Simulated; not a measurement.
**Gd2Sn2O7: parallel and opposed starts**

Does Gd2Sn2O7 prefer parallel or opposed moments?

Main program and level: unnamed code; PBEsol with U = 6 eV on Gd f; plane-wave spin-polarised DFT, collinear, default PAW files, self-consistent single point.

The experiments to compare with:

“Magnetic ordering in Gd2Sn2O7: the archetypal Heisenberg pyrochlore antiferromagnet” (2006, arxiv:cond-mat/0602138) reports for Gd2Sn2O7, pyrochlore, by powder neutron diffraction, Rietveld refinement (160Gd-enriched powder, 0.1 K): moment (ordered moment per Gd3+) 6 ± 1 μB [Imprecise: scaled from magnetic to nuclear peaks, with uncertain Gd isotopic composition …].

## 1. The starting structure

Symmetry: Fd-3m, No. 227, cubic system. Conventional cell: a = 10.489 Å, b = 10.489 Å, c = 10.489 Å, α = 90.00°, β = 90.00°, γ = 90.00°. Nearest to Gd lie 8 O at 2.27 to 2.53 Å. Nearest to Sn lie 6 O at 2.06 Å. O has 4 Gd at 2.27 Å nearest. Nearest to O lie 2 Sn at 2.06 Å and 2 Gd at 2.53 Å. Farther neighbours and most contacts between anions are not listed.

## 2. Run 1 (ferro ++++)

The first start has every moment pointing the same way.

Contents of input.yaml:

```yaml
crystal:
  lattice:
    - [0.0, 5.24458953, 5.24458953]
    - [5.24458953, 0.0, 5.24458953]
    - [5.24458953, 5.24458953, 0.0]
  atoms:
    - { symbol: Gd, position: [0.625, 0.625, 0.625], spin: 7.0 }
    - { symbol: Gd, position: [0.125, 0.625, 0.625], spin: 7.0 }
    - { symbol: Gd, position: [0.625, 0.625, 0.125], spin: 7.0 }
    - { symbol: Gd, position: [0.625, 0.125, 0.625], spin: 7.0 }
    - { symbol: Sn, position: [0.125, 0.125, 0.125] }
    - { symbol: Sn, position: [0.625, 0.125, 0.125] }
    - { symbol: Sn, position: [0.125, 0.125, 0.625] }
    - { symbol: Sn, position: [0.125, 0.625, 0.125] }
    - { symbol: O, position: [0.5, 0.5, 0.5] }
    - { symbol: O, position: [0.75, 0.75, 0.75] }
    - { symbol: O, position: [0.78923676, 0.78923676, 0.21076324] }
    - { symbol: O, position: [0.03923676, 0.03923676, 0.46076324] }
    - { symbol: O, position: [0.21076324, 0.78923676, 0.21076324] }
    - { symbol: O, position: [0.21076324, 0.78923676, 0.78923676] }
    - { symbol: O, position: [0.78923676, 0.21076324, 0.21076324] }
    - { symbol: O, position: [0.78923676, 0.21076324, 0.78923676] }
    - { symbol: O, position: [0.21076324, 0.21076324, 0.78923676] }
    - { symbol: O, position: [0.46076324, 0.03923676, 0.03923676] }
    - { symbol: O, position: [0.03923676, 0.46076324, 0.46076324] }
    - { symbol: O, position: [0.46076324, 0.46076324, 0.03923676] }
    - { symbol: O, position: [0.46076324, 0.03923676, 0.46076324] }
    - { symbol: O, position: [0.03923676, 0.46076324, 0.03923676] }
magnetization:
  spin_polarized: true
kpoints:
  mp_grid: { grid: [6, 6, 6] }
hamiltonian:
  xc: pbesol
  hubbard: { sites: [{ species: Gd, l: f, u_eff: 6.0 }] }
scf:
  occupations: { method: fermi_dirac, width: 0.02 }
  lower_state_search: "off"
checkpoint:
  write: ground.run
  compress: false
  write_wavefunctions: false
  write_every: 100000
```

Started as:

```console
$ dft run input.yaml --threads 32 --pin off --max-ram 143360MiB --backend cuda --events-out ev --progress --plain --runs-dir out
```

Numbers of over 12 decimals in the logs are rounded to 6 here.

The log of the run:

```text
Gd: projections on atomic orbitals take those of the free atom [Kr 4d10] 4f7 5s2 5p6 5d1 6s2, of charge +0.00 (hamiltonian.pseudopotentials.projection_atoms); the dataset's partial waves leave at most 2.5e-4 of an orbital's norm unspanned inside its sphere
Sn: projections on atomic orbitals take those of the free atom [Kr] 4d10 5s2 5p2, of charge +0.00 (hamiltonian.pseudopotentials.projection_atoms); the dataset's partial waves leave at most 5.0e-6 of an orbital's norm unspanned inside its sphere
O: projections on atomic orbitals take those of the free atom [He] 2s2 2p4, of charge +0.00 (hamiltonian.pseudopotentials.projection_atoms); the dataset's partial waves leave at most 1.9e-8 of an orbital's norm unspanned inside its sphere
Engine: dft, aarch64-unknown-linux-gnu
Pseudopotentials: kind: paw
Pseudopotential: Gd, paw, valence charge 18, recommended cutoff 420 eV (normal), Gd.paw
Pseudopotential: Sn, paw, valence charge 14, recommended cutoff 420 eV (normal), Sn.paw
Pseudopotential: O, paw, valence charge 6, recommended cutoff 420 eV (normal), O.paw
Functional definition: PBEsol
  exchange = pbesol_x
  correlation = pbesol_c
device memory: the entry about to start is reckoned to put 21.9 GiB on a device that reports 182.5 GiB free
GPU FFT provider: cuFFT
GPU libraries: cuBLAS 13.8.1, cuFFT 12.4.0, cuSOLVER 12.3.2
GPU matrix products: emulated (plane waves: as basis.precision tells), large ones in fixed point in workspaces of 1.00 GiB
Crystal: 22 atoms, lattice volume = 288.512 Å³
Basis set: ecut = 420 eV, 5673 PW (Γ)
Bands: 144, of which v1, the nominal top of the filled ones, is band 106 counted from 1 (105 counted from 0)
Symmetry: 48 space group operations
Space group: Fd-3m (ITA 227), of the structure as read, at distance tolerance 6.6e-5 Å
Magnetic group: BNS 227.128 (UNI 1630), of the structure as read, at distance tolerance 6.6e-5 Å
k-points: 16 of 216
Non-local potential: Gd, projectors of the file, l = 0: 3, l = 1: 2, l = 2: 2, l = 3: 3
Non-local potential: Sn, projectors of the file, l = 0: 2, l = 1: 2, l = 2: 2, l = 3: 2
Non-local potential: O, projectors of the file, l = 0: 2, l = 1: 2, l = 2: 1
PAW form: soft (Blöchl's): semilocal exchange-correlation on the pseudo side does not see the compensation charge
PAW frozen core: Gd, regenerated for the run's functional, and the local potential with it (the file was generated under x = pbe(κ = 0.804, μ = 0.219515), c = pbe(β = 0.066725))
PAW frozen core: Sn, regenerated for the run's functional, and the local potential with it (the file was generated under x = pbe(κ = 0.804, μ = 0.219515), c = pbe(β = 0.066725))
PAW frozen core: O, regenerated for the run's functional, and the local potential with it (the file was generated under x = pbe(κ = 0.804, μ = 0.219515), c = pbe(β = 0.066725))
PAW one-centre angular grid: Gd, 590 points (default); XC on 64 Gauss nodes
PAW one-centre angular grid: Sn, 590 points (default); XC on 64 Gauss nodes
PAW one-centre angular grid: O, 110 points (default); XC on 64 Gauss nodes
Initial density: superposition of atomic densities (chi_scale 0.1, normalization cell, long waves kept (reshape's long-wave potential 0.17 eV rms))
Starting moments: Σ|m| = 28 μB on 4 of 22 sites
Initial wavefunctions: pseudopotential atomic-orbital guess
GPU buffer pool allocated for 125000 grid points (all kernels)
GPU transforms: local potential and band sums: pruned to the plane-wave sphere, on 50×50×50
Functional: x = pbesol(κ = 0.804, μ = 0.123457), c = pbesol(β = 0.046)
SCF iter   1: F=—  HF=-68581.109685 eV  |F-HF|=—  |Δ(HF+E_count)|=         —  Δρ=1.88e-1 (↑1.88e-1 ↓9.96e-2)  dr2=2.00e2  dr2_m=3.62e1  M=24.101 μB ∫|m|=24.323 μB  β_m=1.00  ethr=3.10e-3  ⟨swp⟩=5.9  Hψ=16121  notcnv=0  defer=93
preconditioner: auto → Kerker (q_TF=auto, 2.592 Å⁻¹)  [metal: Δε(μ)=0.001 eV  Ē_g=14.203 eV  σ=0.020 eV  W_gap=0.01  n_scr=64 (ndim 8)  ℏωp=31.2 eV  f_vac=0.000  D(μ)=79.50/eV (n_scr^D=1686)]
spin=Collinear: Kerker preconditioning applied to the charge; magnetization (m = ρ↑ − ρ↓) channel mixes plain (no charge-response kernel on spin).
SCF iter   2: F=—  HF=-68583.798631 eV  |F-HF|=—  |Δ(HF+E_count)|=    2.69e0  Δρ=1.33e-1 (↑8.44e-2 ↓1.33e-1)  dr2=2.08e1  dr2_m=2.86e1  M=28.000 μB ∫|m|=28.312 μB  β_m=1.00  ethr=3.10e-3  ⟨swp⟩=4.0  Hψ=11162  notcnv=0  defer=552
preconditioner: auto → Resta (q_TF=auto, 2.592 Å⁻¹)  ε∞=5.0  [insulator: Δε(μ)=3.196 eV  Ē_g=15.651 eV  σ=0.020 eV  W_gap=1.00  n_scr=64 (ndim 8)  ℏωp=31.2 eV  f_vac=0.000  D(μ)=0.00/eV (n_scr^D=0)  ε∞_Penn≈5.0]
spin=Collinear: Resta preconditioning applied to the charge; magnetization (m = ρ↑ − ρ↓) channel mixes plain (no charge-response kernel on spin).
SCF iter   3: F=—  HF=-68569.041210 eV  |F-HF|=—  |Δ(HF+E_count)|=    1.48e1  Δρ=3.01e-2 (↑2.17e-2 ↓3.01e-2)  dr2=9.47e0  dr2_m=2.24e-1  M=28.000 μB ∫|m|=28.477 μB  β_m=1.00  ethr=3.10e-3  ⟨swp⟩=3.7  Hψ=10253  notcnv=0  defer=650
SCF iter   4: F=—  HF=-68576.437081 eV  |F-HF|=—  |Δ(HF+E_count)|=    7.40e0  Δρ=1.40e-2 (↑1.40e-2 ↓1.23e-2)  dr2=2.12e0  dr2_m=2.22e-2  M=28.000 μB ∫|m|=28.279 μB  β_m=1.00  ethr=3.10e-3  ⟨swp⟩=3.9  Hψ=10563  notcnv=0  defer=658
SCF iter   5: F=—  HF=-68580.097686 eV  |F-HF|=—  |Δ(HF+E_count)|=    3.66e0  Δρ=5.18e-3 (↑5.18e-3 ↓4.33e-3)  dr2=1.78e-1  dr2_m=3.10e-2  M=28.000 μB ∫|m|=28.354 μB  β_m=1.00  ethr=9.99e-4  ⟨swp⟩=4.3  Hψ=10831  notcnv=0  defer=622
SCF iter   6: F=—  HF=-68581.977518 eV  |F-HF|=—  |Δ(HF+E_count)|=    1.88e0  Δρ=2.99e-3 (↑2.99e-3 ↓2.52e-3)  dr2=7.60e-2  dr2_m=1.45e-3  M=28.000 μB ∫|m|=28.384 μB  β_m=1.00  ethr=8.38e-5  ⟨swp⟩=3.4  Hψ=9795  notcnv=0  defer=620
SCF iter   7: F=—  HF=-68583.022463 eV  |F-HF|=—  |Δ(HF+E_count)|=    1.04e0  Δρ=2.42e-3 (↑2.42e-3 ↓1.65e-3)  dr2=2.97e-2  dr2_m=1.59e-3  M=28.000 μB ∫|m|=28.401 μB  β_m=0.30  ethr=3.58e-5  ⟨swp⟩=4.7  Hψ=10315  notcnv=0  defer=608
Mixer restart at iter 7: flushing history
spin-set hold released at iteration 7 (site moments contracting): the magnetisation degrees of freedom join the quasi-Newton model from the next iteration; the mixer history was flushed
SCF iter   8: F=—  HF=-68583.514093 eV  |F-HF|=—  |Δ(HF+E_count)|=   4.92e-1  Δρ=1.32e-3 (↑1.32e-3 ↓1.00e-3)  dr2=7.42e-3  dr2_m=1.04e-3  M=28.000 μB ∫|m|=28.398 μB  β_m=0.65  ethr=1.40e-5  ⟨swp⟩=2.9  Hψ=8577  notcnv=0  defer=609
SCF iter   9: F=—  HF=-68584.039218 eV  |F-HF|=—  |Δ(HF+E_count)|=   5.25e-1  Δρ=1.74e-3 (↑1.74e-3 ↓6.74e-4)  dr2=9.84e-3  dr2_m=1.74e-3  M=28.000 μB ∫|m|=28.398 μB  β_m=0.55  ethr=3.50e-6  ⟨swp⟩=4.3  Hψ=10326  notcnv=0  defer=611
SCF iter  10: F=—  HF=-68584.030220 eV  |F-HF|=—  |Δ(HF+E_count)|=   9.00e-3  Δρ=3.56e-4 (↑3.56e-4 ↓2.93e-4)  dr2=2.45e-4  dr2_m=2.33e-4  M=28.000 μB ∫|m|=28.399 μB  β_m=0.78  ethr=3.50e-6  ⟨swp⟩=3.6  Hψ=9323  notcnv=0  defer=607
SCF iter  11: F=—  HF=-68584.029923 eV  |F-HF|=—  |Δ(HF+E_count)|=   2.96e-4  Δρ=1.07e-4 (↑1.07e-4 ↓1.05e-4)  dr2=8.64e-5  dr2_m=1.53e-5  M=28.000 μB ∫|m|=28.402 μB  β_m=0.89  ethr=1.16e-7  ⟨swp⟩=2.0  Hψ=7356  notcnv=0  defer=607
SCF iter  12: F=—  HF=-68584.030400 eV  |F-HF|=—  |Δ(HF+E_count)|=   4.77e-4  Δρ=9.38e-5 (↑9.38e-5 ↓8.28e-5)  dr2=6.62e-5  dr2_m=2.01e-7  M=28.000 μB ∫|m|=28.403 μB  β_m=0.72  ethr=4.08e-8  ⟨swp⟩=2.6  Hψ=7304  notcnv=0  defer=607
SCF iter  13: F=—  HF=-68584.030388 eV  |F-HF|=—  |Δ(HF+E_count)|=   1.23e-5  Δρ=1.62e-5 (↑1.41e-5 ↓1.62e-5)  dr2=3.66e-6  dr2_m=1.34e-7  M=28.000 μB ∫|m|=28.404 μB  β_m=0.86  ethr=3.12e-8  ⟨swp⟩=2.0  Hψ=6884  notcnv=0  defer=607
SCF iter  14: F=—  HF=-68584.030389 eV  |F-HF|=—  |Δ(HF+E_count)|=   1.69e-6  Δρ=1.12e-5 (↑1.12e-5 ↓1.05e-5)  dr2=1.01e-6  dr2_m=5.10e-9  M=28.000 μB ∫|m|=28.404 μB  β_m=0.69  ethr=1.73e-9  ⟨swp⟩=2.0  Hψ=6681  notcnv=0  defer=607
SCF iter  15: F=-68584.030389 eV  HF=-68584.030389 eV  |F-HF|=9.02e-10  |Δ(HF+E_count)|=   2.14e-7  Δρ=1.34e-6 (↑1.03e-6 ↓1.34e-6)  dr2=7.73e-9  dr2_m=1.18e-9  M=28.000 μB ∫|m|=28.404 μB  ethr=4.72e-11  ⟨swp⟩=2.0  Hψ=12995  notcnv=0
SCF 1 converged in 15 iterations: F = -68584.030389 eV  dr2 = 7.73e-9
  greatest PAW one-centre occupation: 0.998 electrons in one spin orbital (limit 2), on the Gd atom at site 3 (counted from 0), in its partial waves of l = 0
SCF converged after 15 iterations
Magnetization: 28.0000 μB (120.0000 up, 92.0000 down)
Absolute magnetization: 28.4031 μB (∫|ρ↑−ρ↓|, with the PAW one-centre terms)
Spin contamination: 0.0291 ħ² per cell (⟨S²⟩ above its minimum at these occupations)
Per-site moments (μB) at R_I (Å): [(6.845091, 0.936777), (6.845091, 0.936777), (6.845091, 0.936777), (6.845091, 0.936777), (0.000486776, 0.850137), (0.000486776, 0.850137), (0.000486776, 0.850137), (0.000486776, 0.850137), (-0.027205, 0.936777), (-0.027205, 0.936777), (-0.010770, 0.850137), (-0.010770, 0.850137), (-0.010770, 0.850137), (-0.010770, 0.850137), (-0.010770, 0.850137), (-0.010770, 0.850137), (-0.010770, 0.850137), (-0.010770, 0.850137), (-0.010770, 0.850137), (-0.010770, 0.850137), (-0.010770, 0.850137), (-0.010770, 0.850137)]
Free energy (F): -68584.030389 eV
Harris-Foulkes:  -68584.030389 eV  (|F-HF|=9.02e-10)
Internal energy: -68584.030389 eV  (E = F + TS)
E sigma→0 (E₀):  -68584.030389 eV
Fermi energy:    11.778555 eV
--- Per-component energies (eV) ---
  E_band       = -178.253611
  E_kinetic    = 4828.275935
  E_local      = -14808.855784  (includes V_loc(G=0)·N_el)
  E_nonlocal   = 1725.086317
  E_hartree    = 6636.221603
  E_xc         = -3461.331035
  E_vxc        = -2707.120901  (∫ρ·V_xc dr)
  E_hubbard    = 0.567863  (on-site DFT+U / exact-exchange correction)
  E_vhub       = -83.364410  (the Hubbard potential's part of the band-sum identity)
  E_paw        = -43821.515828  (= ΣΔE_a)
  E_vpaw       = -2404.744289  (= ΣTr[D̂ρ^β])
  E_aug_tail   = 0.034026  (compensation charges beyond the density's cutoff)
  E_ewald      = -19686.791557
  E_core_change = 4.278073  (= ΣΔE_core)
  E_smearing   = -0.000000  (= −TS)
  E_closure    = 0.000000  (closes the sum)
  Σ components = -68584.030389   (vs F -68584.030389, Δ=0.00e0)
Occupation matrices written to <dir>
```

Wall time 3.2 s (1 × NVIDIA GB200 with 32 threads of Arm Neoverse V2, shared host); peak memory 1.3 GiB; 17 s of CPU time.

The column dr2 measures how far the density is from self-consistency, as an energy; F and HF (Harris–Foulkes) agree once it is small.

Site moment by atom:

```csv
atom,site moment (μB)
Gd1,6.85
Gd2,6.85
Gd3,6.85
Gd4,6.85
Sn5,0.00
Sn6,0.00
Sn7,0.00
Sn8,0.00
O9,-0.03
O10,-0.03
O11,-0.01
O12,-0.01
O13,-0.01
O14,-0.01
O15,-0.01
O16,-0.01
O17,-0.01
O18,-0.01
O19,-0.01
O20,-0.01
O21,-0.01
O22,-0.01
```

The run ends ferromagnetic, with moments up to 6.85 μB.

## 3. Start 2: antiferro ++−−

Now an order with opposed moments, at the same cutoff and smearing.

input.yaml: that of step 2 with these lines changed.

```diff
@@ -8,4 +8,4 @@
     - { symbol: Gd, position: [0.125, 0.625, 0.625], spin: 7.0 }
-    - { symbol: Gd, position: [0.625, 0.625, 0.125], spin: 7.0 }
-    - { symbol: Gd, position: [0.625, 0.125, 0.625], spin: 7.0 }
+    - { symbol: Gd, position: [0.625, 0.625, 0.125], spin: -7.0 }
+    - { symbol: Gd, position: [0.625, 0.125, 0.625], spin: -7.0 }
     - { symbol: Sn, position: [0.125, 0.125, 0.125] }
```

The log of the run:

```text
[...]
GPU FFT provider: cuFFT
GPU libraries: cuBLAS 13.8.1, cuFFT 12.4.0, cuSOLVER 12.3.2
[...]
Crystal: 22 atoms, lattice volume = 288.512 Å³
Basis set: ecut = 420 eV, 5673 PW (Γ)
Bands: 144, of which v1, the nominal top of the filled ones, is band 106 counted from 1 (105 counted from 0)
Symmetry: 8 space group operations
[...]
k-points: 46 of 216
[...]
Starting moments: Σ|m| = 28 μB on 4 of 22 sites
Starting magnetic order: altermagnet, d-wave, planar spin-momentum locking; spin-degenerate planes through Γ normal to [1 -1 1], [1 1 -1] of the run's lattice
[...]
GPU buffer pool allocated for 125000 grid points (all kernels)
[...]
SCF iter   1: F=—  HF=-68581.451193 eV  |F-HF|=—  |Δ(HF+E_count)|=         —  Δρ=1.50e-1 (↑1.50e-1 ↓1.50e-1)  dr2=2.02e2  dr2_m=3.57e1  M=0.000 μB ∫|m|=23.714 μB  β_m=1.00  ethr=3.10e-3  ⟨swp⟩=6.0  Hψ=46243  notcnv=0  defer=563
[...]
SCF iter  15: F=-68584.034751 eV  HF=-68584.034751 eV  |F-HF|=7.17e-9  |Δ(HF+E_count)|=   1.57e-7  Δρ=1.39e-6 (↑1.38e-6 ↓1.39e-6)  dr2=1.31e-8  dr2_m=6.20e-10  M=0.000 μB ∫|m|=28.306 μB  ethr=4.72e-11  ⟨swp⟩=2.0  Hψ=35881  notcnv=0
SCF 1 converged in 15 iterations: F = -68584.034751 eV  dr2 = 1.31e-8
[...]
SCF converged after 15 iterations
Magnetization: 0.0000 μB (106.0000 up, 106.0000 down)
Absolute magnetization: 28.3096 μB (∫|ρ↑−ρ↓|, with the PAW one-centre terms)
[...]
Per-site moments (μB) at R_I (Å): [(6.844931, 0.936777), (6.844931, 0.936777), (-6.844931, 0.936777), (-6.844931, 0.936777), (-0.000121365, 0.850137), (-0.000121365, 0.850137), (0.000121368, 0.850137), (0.000121368, 0.850137), (-1.2341585599015941e-7, 0.936777), (-1.2341585555243227e-7, 0.936777), (-5.370713103796258e-8, 0.850137), (-5.3707130782855915e-8, 0.850137), (-5.370713062112534e-8, 0.850137), (-0.011069, 0.850137), (0.011069, 0.850137), (-5.370713078169879e-8, 0.850137), (-5.3707130842170714e-8, 0.850137), (0.011069, 0.850137), (-0.011069, 0.850137), (-5.370713085103067e-8, 0.850137), (-5.370713052316417e-8, 0.850137), (-5.370713082165024e-8, 0.850137)]
Free energy (F): -68584.034751 eV
[...]
Internal energy: -68584.034751 eV  (E = F + TS)
E sigma→0 (E₀):  -68584.034751 eV
Fermi energy:    11.794452 eV
[...]
Occupation matrices written to <dir>
```

It took 3.9 s on 1 × NVIDIA GB200 with 32 threads; peak memory 1.8 GiB.

Site moment by atom:

```csv
atom,site moment (μB)
Gd1,6.84
Gd2,6.84
Gd3,-6.84
Gd4,-6.84
Sn5,0.00
Sn6,0.00
Sn7,0.00
Sn8,0.00
O9,0.00
O10,0.00
O11,0.00
O12,0.00
O13,0.00
O14,-0.01
O15,0.01
O16,0.00
O17,0.00
O18,0.01
O19,-0.01
O20,0.00
O21,0.00
O22,0.00
```

The run ends antiferromagnetic, with moments up to 6.84 μB, 0.198 meV an atom below the first run in free energy.

## 4. Order 3, typed as ferri +++−

The density is converged from the given moments; the state reached depends on that start.

input.yaml: that of step 3 with these lines changed.

```diff
@@ -8,3 +8,3 @@
     - { symbol: Gd, position: [0.125, 0.625, 0.625], spin: 7.0 }
-    - { symbol: Gd, position: [0.625, 0.625, 0.125], spin: -7.0 }
+    - { symbol: Gd, position: [0.625, 0.625, 0.125], spin: 7.0 }
     - { symbol: Gd, position: [0.625, 0.125, 0.625], spin: -7.0 }
```

The log of the run:

```text
[...]
GPU FFT provider: cuFFT
GPU libraries: cuBLAS 13.8.1, cuFFT 12.4.0, cuSOLVER 12.3.2
[...]
Crystal: 22 atoms, lattice volume = 288.512 Å³
Basis set: ecut = 420 eV, 5673 PW (Γ)
Bands: 144, of which v1, the nominal top of the filled ones, is band 106 counted from 1 (105 counted from 0)
Symmetry: 12 space group operations
[...]
k-points: 32 of 216
[...]
Free energy (F): -68584.033660 eV
[...]
Internal energy: -68584.033660 eV  (E = F + TS)
E sigma→0 (E₀):  -68584.033660 eV
Fermi energy:    11.788963 eV
[...]
Occupation matrices written to <dir>
[key lines of the parts left out:]
SCF converged after 15 iterations
Magnetization: 14.0000 μB (113.0000 up, 99.0000 down)
```

Wall time 3.7 s (1 × NVIDIA GB200 with 32 threads); peak memory 1.6 GiB.

Site moment by atom:

```csv
atom,site moment (μB)
Gd1,6.85
Gd2,6.85
Gd3,6.85
Gd4,-6.84
Sn5,0.00
Sn6,0.00
Sn7,0.00
Sn8,0.00
O9,-0.01
O10,-0.01
O11,-0.01
O12,0.00
O13,-0.01
O14,-0.01
O15,0.00
O16,0.00
O17,0.00
O18,0.00
O19,-0.01
O20,-0.01
O21,0.00
O22,-0.01
```

The run ends ferrimagnetic, with moments up to 6.85 μB, 0.149 meV an atom below the first run in free energy.

## 5. Energies of the orders

Lowest of the starts tried; no proof of the ground state. Ranking, by row:

```csv
typed order,final state,order kept,energy over the lowest (meV an atom),energy (meV a magnetic atom),largest moment (μB),net moment (μB a cell),atoms
antiferro ++--,antiferromagnetic,yes,0,0,6.845,0,22
ferri +++-,ferrimagnetic,yes,0.05,0.273,6.845,14,22
ferro ++++,ferromagnetic,yes,0.198,1.09,6.845,28,22
```

## 6. Check by the couplings

Couplings from a run on the lowest state (constrained moments), the nearest shells, then any above a tenth of the largest J:

```csv
pair,distance (Å),mean J (meV),range within the shell (meV)
Gd–Gd,3.71,-0.126,0.069
Gd–Gd,6.42,-0.00106,0
Gd–Gd,7.42,4.7e-4,0
```

With E = −Σ J e·e over ordered pairs, summed pair by pair out to 8.29 Å, the orders cost (meV a magnetic atom):

```csv
typed order,self-consistent,from the couplings
antiferro ++--,0.0,0.0
ferri +++-,0.3,0.4
ferro ++++,1.1,1.2
```

## 7. Results

| Item | Value |
| --- | --- |
| lowest state found | antiferromagnetic (typed antiferro ++−−) |
| largest site moment in that state | 6.84 μB |
| net moment a cell in that state | 0 μB |
| next state | ferrimagnetic, 0.273 meV a magnetic atom higher |

Of the runs that finished, the antiferromagnetic state from the start «antiferro ++−−» lies lowest, with moments up to 6.84 μB, 0.27 meV a magnetic atom below the next, a ferrimagnetic state. The two lowest states lie so close that the mesh, the functional or spin–orbit coupling could swap them. The moments on Gd change by no more than 1 % between the orders, so they keep their size. The couplings rank the orders as the self-consistent runs do; the largest miss is 0.169 meV, on an order at 0.273 meV.

What this leaves open: Only 3 distinct collinear end states were compared; further patterns, canted and longer-period orders are not in the ranking. Computed site moments are spin alone, inside a sphere; measured ones hold the orbital part as well. The cell is a computed entry of a database, at its computed volume; whether it is the phase that this substance takes at low temperature was not checked, so the results belong to this structure alone. The program's own search for lower states was off in the run that this rests on. The 4f shell is half filled, so it carries no orbital moment to first order.

Calculation against experiment:

| quantity | measured | PBEsol with U = 6 eV on Gd f |
| --- | --- | --- |
| moment (Gd) (μB) | 6 | 6.84 (+14.1 %) |

Measured values from arxiv:cond-mat/0602138 (2006).

Verdict: The moment is off by +14.1 %. No cell relaxation is part of this session.

[Logs and program files are shortened in this print: banners, set-up blocks, solver, clock and traceback lines can be left out without a mark of their own.]

[Logs are printed without paths, hosts, clocks, repeated set-up lines and the standing remarks that a program may print on its own settings, such as how far it seeks lower states.]

[Hosts, paths, dates, database ids (printed as entryN), source tags and the programs' standing remarks are cut or masked in the printed files.]

[Where a cell is said to come from a database of computed structures, the database is the Materials Project.]
